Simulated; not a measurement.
## SiO2 (P3_221): Si_i (8-fold void), q = +1

One charge state (+1) of a self-interstitial in SiO2 (P3_221), run in a cell of 72 host atoms with 1 Si put in.

Method: plane-wave PAW DFT, PBEsol; relaxation and single points of a defect supercell at fixed charge in a uniform background.

### Step 1. The starting structure

The cell holds 73 atoms: 25 Si and 48 O. Its edges and angles: a = 9.896 Å, b = 9.896 Å, c = 10.882 Å, α = 90.0°, β = 90.0°, γ = 120.0°. It derives from SiO2 (space group P3_221). Nearest the centre at fractional (1.000, 0.174, 0.417): Si73 at 0.00 Å, O53 at 2.28 Å, O4 at 2.28 Å, O59 at 2.28 Å, O7 at 2.28 Å, O15 at 2.39 Å, O45 at 2.39 Å, Si11 at 2.48 Å. The cell carries charge +1.

The host's dielectric constants go in as inputs: (2.49, 2.49, 2.52) for the electrons alone, (4.62, 4.62, 4.85) with the ions, from a response run on this crystal (DFPT, PBEsol) at that run's own cell.

The cell's shortest repeat is 9.9 Å.

The run is spin-polarised, with the moment locked to 1 μB.

### Step 2. Geometry, PBEsol

Random displacements of about 0.05 Å break the site symmetry at the start, so that the relaxation can reach a distorted minimum if there is one. Forces are taken at one point at (¼, ¼, ¼). The cell holds 1 electron fewer than the neutral one, with a uniform background that keeps it neutral on the whole. The electron count is odd, so at least one spin is unpaired; this run locks the moment at 1 μB.

The input, qp1_M1.relax/input.yaml:

```yaml
crystal:
  lattice:
    - [9.89597334, 0.0, 0.0]
    - [-4.94798667, 8.57016431, 0.0]
    - [0.0, 0.0, 10.88247842]
  atoms:
    - { symbol: Si, position: [0.0, 0.23518716, 0.16666667] }
    - { symbol: Si, position: [0.26481284, 0.26481284, 0.0] }
    - { symbol: Si, position: [0.23518716, 0.0, 0.33333333] }
    - { symbol: O, position: [0.0728039, 0.36653248, 0.27390324] }
    - { symbol: O, position: [0.29372858, 0.4271961, 0.44056991] }
    - { symbol: O, position: [0.13346752, 0.20627142, 0.10723658] }
    - { symbol: O, position: [0.20627142, 0.13346752, 0.39276342] }
    - { symbol: O, position: [0.4271961, 0.29372858, 0.05943009] }
    - { symbol: O, position: [0.36653248, 0.0728039, 0.22609676] }
    - { symbol: Si, position: [0.0, 0.23518716, 0.66666667] }
    - { symbol: Si, position: [0.26481284, 0.26481284, 0.5] }
    - { symbol: Si, position: [0.23518716, 0.0, 0.83333333] }
    - { symbol: O, position: [0.0728039, 0.36653248, 0.77390324] }
    - { symbol: O, position: [0.29372858, 0.4271961, 0.94056991] }
    - { symbol: O, position: [0.13346752, 0.20627142, 0.60723658] }
    - { symbol: O, position: [0.20627142, 0.13346752, 0.89276342] }
    - { symbol: O, position: [0.4271961, 0.29372858, 0.55943009] }
    - { symbol: O, position: [0.36653248, 0.0728039, 0.72609676] }
    - { symbol: Si, position: [0.0, 0.73518716, 0.16666667] }
    - { symbol: Si, position: [0.26481284, 0.76481284, 0.0] }
    - { symbol: Si, position: [0.23518716, 0.5, 0.33333333] }
    - { symbol: O, position: [0.0728039, 0.86653248, 0.27390324] }
    - { symbol: O, position: [0.29372858, 0.9271961, 0.44056991] }
    - { symbol: O, position: [0.13346752, 0.70627142, 0.10723658] }
    - { symbol: O, position: [0.20627142, 0.63346752, 0.39276342] }
    - { symbol: O, position: [0.4271961, 0.79372858, 0.05943009] }
    - { symbol: O, position: [0.36653248, 0.5728039, 0.22609676] }
    - { symbol: Si, position: [0.0, 0.73518716, 0.66666667] }
    - { symbol: Si, position: [0.26481284, 0.76481284, 0.5] }
    - { symbol: Si, position: [0.23518716, 0.5, 0.83333333] }
    - { symbol: O, position: [0.0728039, 0.86653248, 0.77390324] }
    - { symbol: O, position: [0.29372858, 0.9271961, 0.94056991] }
    - { symbol: O, position: [0.13346752, 0.70627142, 0.60723658] }
    - { symbol: O, position: [0.20627142, 0.63346752, 0.89276342] }
    - { symbol: O, position: [0.4271961, 0.79372858, 0.55943009] }
    - { symbol: O, position: [0.36653248, 0.5728039, 0.72609676] }
    - { symbol: Si, position: [0.5, 0.23518716, 0.16666667] }
    - { symbol: Si, position: [0.76481284, 0.26481284, 0.0] }
    - { symbol: Si, position: [0.73518716, 0.0, 0.33333333] }
    - { symbol: O, position: [0.5728039, 0.36653248, 0.27390324] }
    - { symbol: O, position: [0.79372858, 0.4271961, 0.44056991] }
    - { symbol: O, position: [0.63346752, 0.20627142, 0.10723658] }
    - { symbol: O, position: [0.70627142, 0.13346752, 0.39276342] }
    - { symbol: O, position: [0.9271961, 0.29372858, 0.05943009] }
    - { symbol: O, position: [0.86653248, 0.0728039, 0.22609676] }
    - { symbol: Si, position: [0.5, 0.23518716, 0.66666667] }
    - { symbol: Si, position: [0.76481284, 0.26481284, 0.5] }
    - { symbol: Si, position: [0.73518716, 0.0, 0.83333333] }
    - { symbol: O, position: [0.5728039, 0.36653248, 0.77390324] }
    - { symbol: O, position: [0.79372858, 0.4271961, 0.94056991] }
    - { symbol: O, position: [0.63346752, 0.20627142, 0.60723658] }
    - { symbol: O, position: [0.70627142, 0.13346752, 0.89276342] }
    - { symbol: O, position: [0.9271961, 0.29372858, 0.55943009] }
    - { symbol: O, position: [0.86653248, 0.0728039, 0.72609676] }
    - { symbol: Si, position: [0.5, 0.73518716, 0.16666667] }
    - { symbol: Si, position: [0.76481284, 0.76481284, 0.0] }
    - { symbol: Si, position: [0.73518716, 0.5, 0.33333333] }
    - { symbol: O, position: [0.5728039, 0.86653248, 0.27390324] }
    - { symbol: O, position: [0.79372858, 0.9271961, 0.44056991] }
    - { symbol: O, position: [0.63346752, 0.70627142, 0.10723658] }
    - { symbol: O, position: [0.70627142, 0.63346752, 0.39276342] }
    - { symbol: O, position: [0.9271961, 0.79372858, 0.05943009] }
    - { symbol: O, position: [0.86653248, 0.5728039, 0.22609676] }
    - { symbol: Si, position: [0.5, 0.73518716, 0.66666667] }
    - { symbol: Si, position: [0.76481284, 0.76481284, 0.5] }
    - { symbol: Si, position: [0.73518716, 0.5, 0.83333333] }
    - { symbol: O, position: [0.5728039, 0.86653248, 0.77390324] }
    - { symbol: O, position: [0.79372858, 0.9271961, 0.94056991] }
    - { symbol: O, position: [0.63346752, 0.70627142, 0.60723658] }
    - { symbol: O, position: [0.70627142, 0.63346752, 0.89276342] }
    - { symbol: O, position: [0.9271961, 0.79372858, 0.55943009] }
    - { symbol: O, position: [0.86653248, 0.5728039, 0.72609676] }
    - { symbol: Si, position: [1.0, 0.173757, 0.416667] }
  host:
    repeats: [2, 2, 2]
    atoms:
      - { symbol: Si, position: [0.0, 0.47037431, 0.33333333] }
      - { symbol: Si, position: [0.52962569, 0.52962569, 0.0] }
      # ... 7 more atoms of the perfect host
total_charge: 1
basis:
  ecutwfc: 420
  xc_grid: 2
hamiltonian:
  xc: pbesol
kpoints:
  mp_grid: { grid: [1, 1, 1], shift: [0.25, 0.25, 0.25] }
magnetization:
  spin_polarized: true
  initial_magnetization: 1
  spin_locking: { lock_magnetization: hard }
scf:
  occupations: { method: fixed }
  max_iter: 100
output:
  forces: true
  charged_corrections:
    epsilon: [2.49, 2.49, 2.52]
    static_epsilon: [4.62, 4.62, 4.85]
    defect_position: [1.0, 0.173757, 0.416667]
relax:
  f_tol: 0.02
  max_steps: 80
  random_displacement: { amplitude: 0.05, seed: 2108 }
checkpoint:
  write: "../qp1_M1.relax.run"
  compress: false
  write_wavefunctions: true
  write_every: 100000
```

Command:

```
dft run input.yaml --threads 8 --pin off --max-ram 22609MiB --backend cpu --events-out ev --progress --plain --runs-dir out
```

Numbers of over 12 decimals in the logs are rounded to 6 here.

What it wrote:

```text
[... repeated set-up lines and file paths are left out, and long positions are rounded to six places ...]
Engine: dft, aarch64-unknown-linux-gnu
Pseudopotentials: kind: paw
Pseudopotential: Si, paw, valence charge 4, recommended cutoff 420 eV (normal), Si.paw
Pseudopotential: O, paw, valence charge 6, recommended cutoff 420 eV (normal), O.paw
Functional definition: PBEsol
  exchange = pbesol_x
  correlation = pbesol_c
Crystal: 73 atoms, lattice volume = 922.944 Å³
Basis set: ecut = 420 eV, 18049 PW (Γ), exchange–correlation on 144×144×150 points (8 copies of the dense FFT grid, shifted against one another)
Bands: 267, of which v1, the nominal top of the filled ones, is band 194 counted from 1 (193 counted from 0)
Symmetry: 1 space group operations
k-points: 1
Non-local potential: Si, projectors of the file, l = 0: 2, l = 1: 2, l = 2: 2
Non-local potential: O, projectors of the file, l = 0: 2, l = 1: 2, l = 2: 1
PAW form: soft (Blöchl's): semilocal exchange-correlation on the pseudo side does not see the compensation charge
PAW frozen core: Si, regenerated for the run's functional, and the local potential with it (the file was generated under x = pbe(κ = 0.804, μ = 0.219515), c = pbe(β = 0.066725))
PAW frozen core: O, regenerated for the run's functional, and the local potential with it (the file was generated under x = pbe(κ = 0.804, μ = 0.219515), c = pbe(β = 0.066725))
PAW one-centre angular grid: Si, 110 points (default); XC on 64 Gauss nodes
PAW one-centre angular grid: O, 110 points (default); XC on 64 Gauss nodes
Initial density: superposition of atomic densities (chi_scale 0.1, normalization cell, long waves kept (reshape's long-wave potential 0.28 eV rms))
Starting moments: Σ|m| = 1 μB on 73 of 73 sites
Initial wavefunctions: pseudopotential atomic-orbital guess
Functional: x = pbesol(κ = 0.804, μ = 0.123457), c = pbesol(β = 0.046)
SCF iter   1: F=—  HF=-42574.859267 eV  |F-HF|=—  |Δ(HF+E_count)|=         —  Δρ=6.20e-2 (↑6.16e-2 ↓6.20e-2)  dr2=1.30e2  dr2_m=1.43e-1  M=1.000 μB ∫|m|=1.036 μB  β_m=0.30  ethr=3.10e-3  ⟨swp⟩=4.0  Hψ=1740  notcnv=0  defer=142
preconditioner: auto → Resta (q_TF=auto, 2.360 Å⁻¹)  ε∞=3.2  [insulator: Δε(μ)=1.053 eV  Ē_g=14.034 eV  n_scr=212 (ndim 8)  ℏωp=20.9 eV  f_vac=0.005  ε∞_Penn≈3.2]
spin=Collinear: Resta preconditioning applied to the charge; magnetization (m = ρ↑ − ρ↓) channel mixes plain (no charge-response kernel on spin).
SCF iter   2: F=—  HF=-42543.753184 eV  |F-HF|=—  |Δ(HF+E_count)|=    3.11e1  Δρ=2.94e-2 (↑2.93e-2 ↓2.94e-2)  dr2=2.98e1  dr2_m=7.38e-2  M=1.000 μB ∫|m|=1.034 μB  β_m=0.42  ethr=3.10e-3  ⟨swp⟩=3.0  Hψ=951  notcnv=0  defer=143
SCF iter   3: F=—  HF=-42536.585193 eV  |F-HF|=—  |Δ(HF+E_count)|=    7.17e0  Δρ=1.29e-2 (↑1.29e-2 ↓1.27e-2)  dr2=3.13e0  dr2_m=1.43e-2  M=1.000 μB ∫|m|=1.068 μB  β_m=0.68  ethr=3.10e-3  ⟨swp⟩=2.5  Hψ=837  notcnv=0  defer=143
SCF iter   4: F=—  HF=-42536.395427 eV  |F-HF|=—  |Δ(HF+E_count)|=   1.90e-1  Δρ=1.50e-3 (↑1.50e-3 ↓1.44e-3)  dr2=8.21e-2  dr2_m=2.89e-4  M=1.000 μB ∫|m|=1.078 μB  β_m=0.74  ethr=8.08e-4  ⟨swp⟩=4.0  Hψ=869  notcnv=0  defer=143
SCF iter   5: F=—  HF=-42536.438523 eV  |F-HF|=—  |Δ(HF+E_count)|=   4.31e-2  Δρ=8.55e-4 (↑8.55e-4 ↓8.51e-4)  dr2=2.31e-2  dr2_m=4.99e-5  M=1.000 μB ∫|m|=1.079 μB  β_m=0.73  ethr=2.12e-5  ⟨swp⟩=3.0  Hψ=843  notcnv=0  defer=143
SCF iter   6: F=—  HF=-42536.449946 eV  |F-HF|=—  |Δ(HF+E_count)|=   1.14e-2  Δρ=3.24e-4 (↑3.24e-4 ↓3.10e-4)  dr2=2.94e-3  dr2_m=1.12e-5  M=1.000 μB ∫|m|=1.079 μB  β_m=0.78  ethr=5.97e-6  ⟨swp⟩=3.0  Hψ=790  notcnv=0  defer=143
SCF iter   7: F=—  HF=-42536.452155 eV  |F-HF|=—  |Δ(HF+E_count)|=   2.21e-3  Δρ=1.18e-4 (↑1.18e-4 ↓1.17e-4)  dr2=4.08e-4  dr2_m=6.51e-7  M=1.000 μB ∫|m|=1.079 μB  β_m=0.72  ethr=7.59e-7  ⟨swp⟩=2.0  Hψ=857  notcnv=0  defer=143
SCF iter   8: F=—  HF=-42536.452439 eV  |F-HF|=—  |Δ(HF+E_count)|=   2.83e-4  Δρ=3.92e-5 (↑3.92e-5 ↓3.72e-5)  dr2=4.55e-5  dr2_m=1.34e-7  M=1.000 μB ∫|m|=1.079 μB  β_m=0.74  ethr=1.05e-7  ⟨swp⟩=2.0  Hψ=784  notcnv=0  defer=143
SCF iter   9: F=-42536.452523 eV  HF=-42536.452515 eV  |F-HF|=8.26e-6  |Δ(HF+E_count)|=   7.62e-5  Δρ=1.09e-5 (↑1.09e-5 ↓1.07e-5)  dr2=3.92e-6  dr2_m=8.32e-9  M=1.000 μB ∫|m|=1.079 μB  ethr=2.58e-9  ⟨swp⟩=4.0  Hψ=1559  notcnv=0
SCF 1 converged in 9 iterations: F = -42536.452523 eV  dr2 = 3.92e-6
  greatest PAW one-centre occupation: 0.873 electrons in one spin orbital (limit 2), on the O atom at site 6 (counted from 0), in its partial waves of l = 0
relax step   1: F+E_penalty+E_count = -42536.45252298 eV  Δ(F+E_penalty+E_count) = +0.000e0 eV  max|allowed force component| = 4.593e0 eV/Å  Δτ_max = 0.0000 Å  (9 SCF iters, dr2 threshold 1.00e-5 eV, accepted)
[... the SCF cycles and remarks between the steps are left out from here to the last step ...]
relax step   2: F+E_penalty+E_count = -42538.63403656 eV  Δ(F+E_penalty+E_count) = -2.182e0 eV  max|allowed force component| = 2.773e0 eV/Å  Δτ_max = 0.0577 Å  (6 SCF iters, dr2 threshold 1.00e-4 eV, accepted)
relax step   3: F+E_penalty+E_count = -42540.40276764 eV  Δ(F+E_penalty+E_count) = -1.769e0 eV  max|allowed force component| = 4.769e-1 eV/Å  Δτ_max = 0.2000 Å  (6 SCF iters, dr2 threshold 1.00e-4 eV, accepted)
relax step   4: F+E_penalty+E_count = -42540.38094404 eV  Δ(F+E_penalty+E_count) = +2.182e-2 eV  max|allowed force component| = 9.570e-1 eV/Å  Δτ_max = 0.2000 Å  (7 SCF iters, dr2 threshold 1.42e-5 eV, rejected (line search))
relax step   5: F+E_penalty+E_count = -42540.57200133 eV  Δ(F+E_penalty+E_count) = -1.692e-1 eV  max|allowed force component| = 3.427e-1 eV/Å  Δτ_max = 0.1000 Å  (10 SCF iters, accepted)
relax step   6: F+E_penalty+E_count = -42540.61152752 eV  Δ(F+E_penalty+E_count) = -3.953e-2 eV  max|allowed force component| = 2.771e-1 eV/Å  Δτ_max = 0.1000 Å  (7 SCF iters, dr2 threshold 7.34e-6 eV, accepted)
relax step   7: F+E_penalty+E_count = -42540.59549692 eV  Δ(F+E_penalty+E_count) = +1.603e-2 eV  max|allowed force component| = 4.216e-1 eV/Å  Δτ_max = 0.0854 Å  (6 SCF iters, dr2 threshold 3.97e-5 eV, rejected (line search))
relax step   8: F+E_penalty+E_count = -42540.62964698 eV  Δ(F+E_penalty+E_count) = -1.812e-2 eV  max|allowed force component| = 1.104e-1 eV/Å  Δτ_max = 0.0410 Å  (9 SCF iters, accepted)
relax step   9: F+E_penalty+E_count = -42540.64332398 eV  Δ(F+E_penalty+E_count) = -1.368e-2 eV  max|allowed force component| = 7.523e-2 eV/Å  Δτ_max = 0.0750 Å  (8 SCF iters, dr2 threshold 1.94e-6 eV, accepted)
relax step  10: F+E_penalty+E_count = -42540.64608975 eV  Δ(F+E_penalty+E_count) = -2.766e-3 eV  max|allowed force component| = 1.614e-1 eV/Å  Δτ_max = 0.0299 Å  (7 SCF iters, dr2 threshold 8.98e-7 eV, accepted)
relax step  11: F+E_penalty+E_count = -42540.64986528 eV  Δ(F+E_penalty+E_count) = -3.776e-3 eV  max|allowed force component| = 3.243e-2 eV/Å  Δτ_max = 0.0263 Å  (5 SCF iters, dr2 threshold 1.21e-5 eV, accepted)
relax step  12: F+E_penalty+E_count = -42540.64369591 eV  Δ(F+E_penalty+E_count) = +6.169e-3 eV  max|allowed force component| = 2.491e-1 eV/Å  Δτ_max = 0.0304 Å  (8 SCF iters, rejected (line search))
SCF iter   1: F=—  HF=-42540.656000 eV  |F-HF|=—  |Δ(HF+E_count)|=         —  Δρ=8.23e-4 (↑8.11e-4 ↓8.23e-4)  dr2=1.54e-2  dr2_m=9.93e-5  M=1.000 μB ∫|m|=1.090 μB  β_m=0.30  ethr=3.81e-5  ⟨swp⟩=6.0  Hψ=1065  notcnv=0  defer=143
SCF iter   2: F=—  HF=-42540.654006 eV  |F-HF|=—  |Δ(HF+E_count)|=   1.99e-3  Δρ=5.96e-4 (↑5.87e-4 ↓5.96e-4)  dr2=7.95e-3  dr2_m=5.59e-5  M=1.000 μB ∫|m|=1.090 μB  β_m=0.65  ethr=3.97e-6  ⟨swp⟩=2.0  Hψ=557  notcnv=0  defer=143
SCF iter   3: F=—  HF=-42540.652213 eV  |F-HF|=—  |Δ(HF+E_count)|=   1.79e-3  Δρ=1.39e-4 (↑1.38e-4 ↓1.39e-4)  dr2=4.87e-4  dr2_m=1.14e-6  M=1.000 μB ∫|m|=1.090 μB  β_m=0.56  ethr=2.05e-6  ⟨swp⟩=3.0  Hψ=845  notcnv=0  defer=143
SCF iter   4: F=—  HF=-42540.652106 eV  |F-HF|=—  |Δ(HF+E_count)|=   1.06e-4  Δρ=4.85e-5 (↑4.85e-5 ↓4.59e-5)  dr2=4.84e-5  dr2_m=5.44e-7  M=1.000 μB ∫|m|=1.090 μB  β_m=0.78  ethr=1.26e-7  ⟨swp⟩=2.0  Hψ=787  notcnv=0  defer=141
SCF iter   5: F=—  HF=-42540.650975 eV  |F-HF|=—  |Δ(HF+E_count)|=   1.13e-3  Δρ=2.03e-5 (↑1.96e-5 ↓2.03e-5)  dr2=1.02e-5  dr2_m=3.75e-8  M=1.000 μB ∫|m|=1.090 μB  β_m=0.72  ethr=1.25e-8  ⟨swp⟩=2.0  Hψ=761  notcnv=0  defer=137
SCF iter   6: F=—  HF=-42540.650973 eV  |F-HF|=—  |Δ(HF+E_count)|=   2.30e-6  Δρ=6.81e-6 (↑6.81e-6 ↓6.25e-6)  dr2=1.27e-6  dr2_m=6.51e-9  M=1.000 μB ∫|m|=1.090 μB  β_m=0.71  ethr=2.64e-9  ⟨swp⟩=2.0  Hψ=772  notcnv=0  defer=137
SCF iter   7: F=—  HF=-42540.650973 eV  |F-HF|=—  |Δ(HF+E_count)|=   1.26e-7  Δρ=2.80e-6 (↑2.72e-6 ↓2.80e-6)  dr2=2.30e-7  dr2_m=1.20e-9  M=1.000 μB ∫|m|=1.090 μB  β_m=0.80  ethr=3.28e-10  ⟨swp⟩=2.0  Hψ=787  notcnv=0  defer=137
SCF iter   8: F=-42540.650973 eV  HF=-42540.650973 eV  |F-HF|=6.45e-9  |Δ(HF+E_count)|=   1.43e-7  Δρ=5.92e-7 (↑5.81e-7 ↓5.92e-7)  dr2=1.28e-8  dr2_m=2.73e-11  M=1.000 μB ∫|m|=1.090 μB  ethr=2.58e-11  ⟨swp⟩=4.0  Hψ=1505  notcnv=0
SCF 13 converged in 8 iterations: F = -42540.650973 eV  dr2 = 1.28e-8
relax step  13: F+E_penalty+E_count = -42540.65097344 eV  Δ(F+E_penalty+E_count) = -1.108e-3 eV  max|allowed force component| = 1.232e-2 eV/Å  Δτ_max = 0.0151 Å  (8 SCF iters, accepted)
NSCF: frozen V_eff on 1 k-points
the band table was solved once a step of the walk had ended and its energy, with any forces and stress, was formed, with the checks that follow a solve (2846 applications of the Hamiltonian). They found nothing against the state; [...]
SCF converged after 8 iterations
Stability checked in part: among states of this total moment the steps that led to this state did not find it unstable. No probe was made; neither looks for a lower state of another moment (fixed_total_moment; see scf.lower_state_search)
Magnetization: 1.0000 μB (194.0000 up, 193.0000 down)
Absolute magnetization: 1.0953 μB (∫|ρ↑−ρ↓|, with the PAW one-centre terms)
Spin contamination: 0.0051 ħ² per cell (⟨S²⟩ above its minimum at these occupations)
Per-site moments (μB) at R_I (Å): [(0.000409857, 0.660072), (4.148046373042278e-6, 0.666284), (0.00126039, 0.664588), [... 70 left out ...]
Free energy (F): -42540.650973 eV
Harris-Foulkes:  -42540.650973 eV  (|F-HF|=6.45e-9)
Internal energy: -42540.650973 eV  (E = F + TS)
E sigma→0 (E₀):  -42540.650973 eV
Fermi energy:    5.870626 (↑ 5.870626, ↓ 3.755501) eV
--- Per-component energies (eV) ---
  E_band       = -1640.767244
  E_kinetic    = 9646.365836
  E_local      = -23493.714419  (includes V_loc(G=0)·N_el)
  E_nonlocal   = 2926.551695
  E_hartree    = 8399.129867
  E_xc         = -4883.529324
  E_vxc        = -5684.176107  (∫ρ·V_xc dr)
  E_paw        = -19835.949064  (= ΣΔE_a)
  E_vpaw       = -1834.180253  (= ΣTr[D̂ρ^β])
  E_aug_tail   = 0.123975  (compensation charges beyond the density's cutoff)
  E_ewald      = -15302.112376
  E_core_change = 2.482836  (= ΣΔE_core)
  E_smearing   = -0.000000  (= −TS)
  E_closure    = 0.000000  (closes the sum)
  E_deformation_potential = 11.967645  (in the stress; not in F)
  Σ components = -42540.650973   (vs F -42540.650973, Δ=0.00e0)
--- Forces (eV/Å), atoms counted from 1 ---
  atom   1  Si     0.00508310    -0.00351387    -0.00003990
  atom   2  Si     0.00091822     0.00318796    -0.00298100
  [... 1 atom left out ...]
  atom   4  O     -0.00516092     0.00861295     0.00591402
  atom   5  O     -0.00354038    -0.00473210    -0.00265840
  [... 1 atom left out ...]
  atom   7  O     -0.00021461     0.00382800     0.00073398
  [... 3 atoms left out ...]
  atom  11  Si     0.00725155    -0.00165211     0.01187134
  [... 3 atoms left out ...]
  atom  15  O      0.00321335     0.00008932    -0.01231629
  [... 23 atoms left out ...]
  atom  39  Si    -0.00621280    -0.00206278    -0.00193357
  [... 5 atoms left out ...]
  atom  45  O     -0.00301456    -0.00489866     0.00750128
  [... 7 atoms left out ...]
  atom  53  O     -0.00033748     0.00138356     0.00467535
  [... 5 atoms left out ...]
  atom  59  O     -0.00149413    -0.00556866     0.00250209
  [... 13 atoms left out ...]
  atom  73  Si    -0.00119592    -0.00898827    -0.00167240
  max |Σ_I F_I| component: 6.46e-6 eV/Å
--- Charged-cell corrections in eV (Makov–Payne, q = +1.000 e, ε = [4.620, 4.620, 4.850]) ---
  F (periodic)     = -42540.650973  (uncorrected; the corrections below are reported, never added to it)
  E_corr1          = +0.447357  (monopole, q²α_M/2ε̄L, of the cell on which ε is isotropic)
  F Makov-Payne    = -42540.203617  (F + E_corr1; no measured alignment; for a localised charge, not one spread in a band: unchecked)
  no potential alignment in this run, which stands beside a crystal: run the host's input off dft write-host-input, and read the two finished runs by dft place-levels (neither reads a slab, a wire or a sheet, whose cell leaves a vacuum)
--- Band table (eV) ---
  k-point 0 ↑: bands = ["-17.1146", "-16.8965", "-16.5102", "-16.3474", [... 259 left out ...] "14.1617", "14.2095", "14.2371", "14.2808"]
  k-point 0 ↓: bands = ["-17.0848", "-16.8808", "-16.4931", "-16.3398", [... 259 left out ...] "14.1831", "14.2414", "14.2534", "14.2933"]
--- Relaxed structure (13 steps of the walk, 10 accepted, 0 SCFs on fresh bases) ---
  F+E_penalty+E_count = -42540.65097344 eV   max|allowed force component| = 1.232e-2 eV/Å
  atoms:
    - { symbol: Si, position: [-0.015660, 0.223975, 0.157912] }
    - { symbol: Si, position: [0.256762, 0.264786, 0.000202] }
    [... 1 atom left out ...]
    - { symbol: O, position: [0.068857, 0.338372, 0.286979] }
    - { symbol: O, position: [0.321527, 0.431794, 0.430318] }
    [... 1 atom left out ...]
    - { symbol: O, position: [0.239053, 0.130443, 0.404417] }
    [... 3 atoms left out ...]
    - { symbol: Si, position: [0.280669, 0.269822, 0.503114] }
    [... 3 atoms left out ...]
    - { symbol: O, position: [0.165672, 0.230651, 0.626338] }
    [... 23 atoms left out ...]
    - { symbol: Si, position: [0.719432, -0.011181, 0.331105] }
    [... 5 atoms left out ...]
    - { symbol: O, position: [0.834712, 0.065142, 0.208360] }
    [... 7 atoms left out ...]
    - { symbol: O, position: [0.931922, 0.270348, 0.547307] }
    [... 5 atoms left out ...]
    - { symbol: O, position: [0.761440, 0.891549, 0.429680] }
    [... 13 atoms left out ...]
    - { symbol: Si, position: [1.000834, 0.183456, 0.417245] }
```

Elapsed: 2.7 min, on 8 threads of Arm Neoverse V2, shared host; peak memory 2.8 GiB; 20 min of CPU time.

(Continued in part 2 of 2.)

[Logs are printed without paths, hosts, clocks, repeated set-up lines and the standing remarks that a program may print on its own settings, such as how far it seeks lower states.]

[Hosts, paths, dates, database ids (printed as entryN), source tags and the programs' standing remarks are cut or masked in the printed files.]

[A defect's name tells the site on which it was built; relaxed atoms can leave that site.]

[For some hosts the program warned that the k-mesh of the response run may be too coarse for force constants and the static dielectric constant; such warnings are not shown here.]
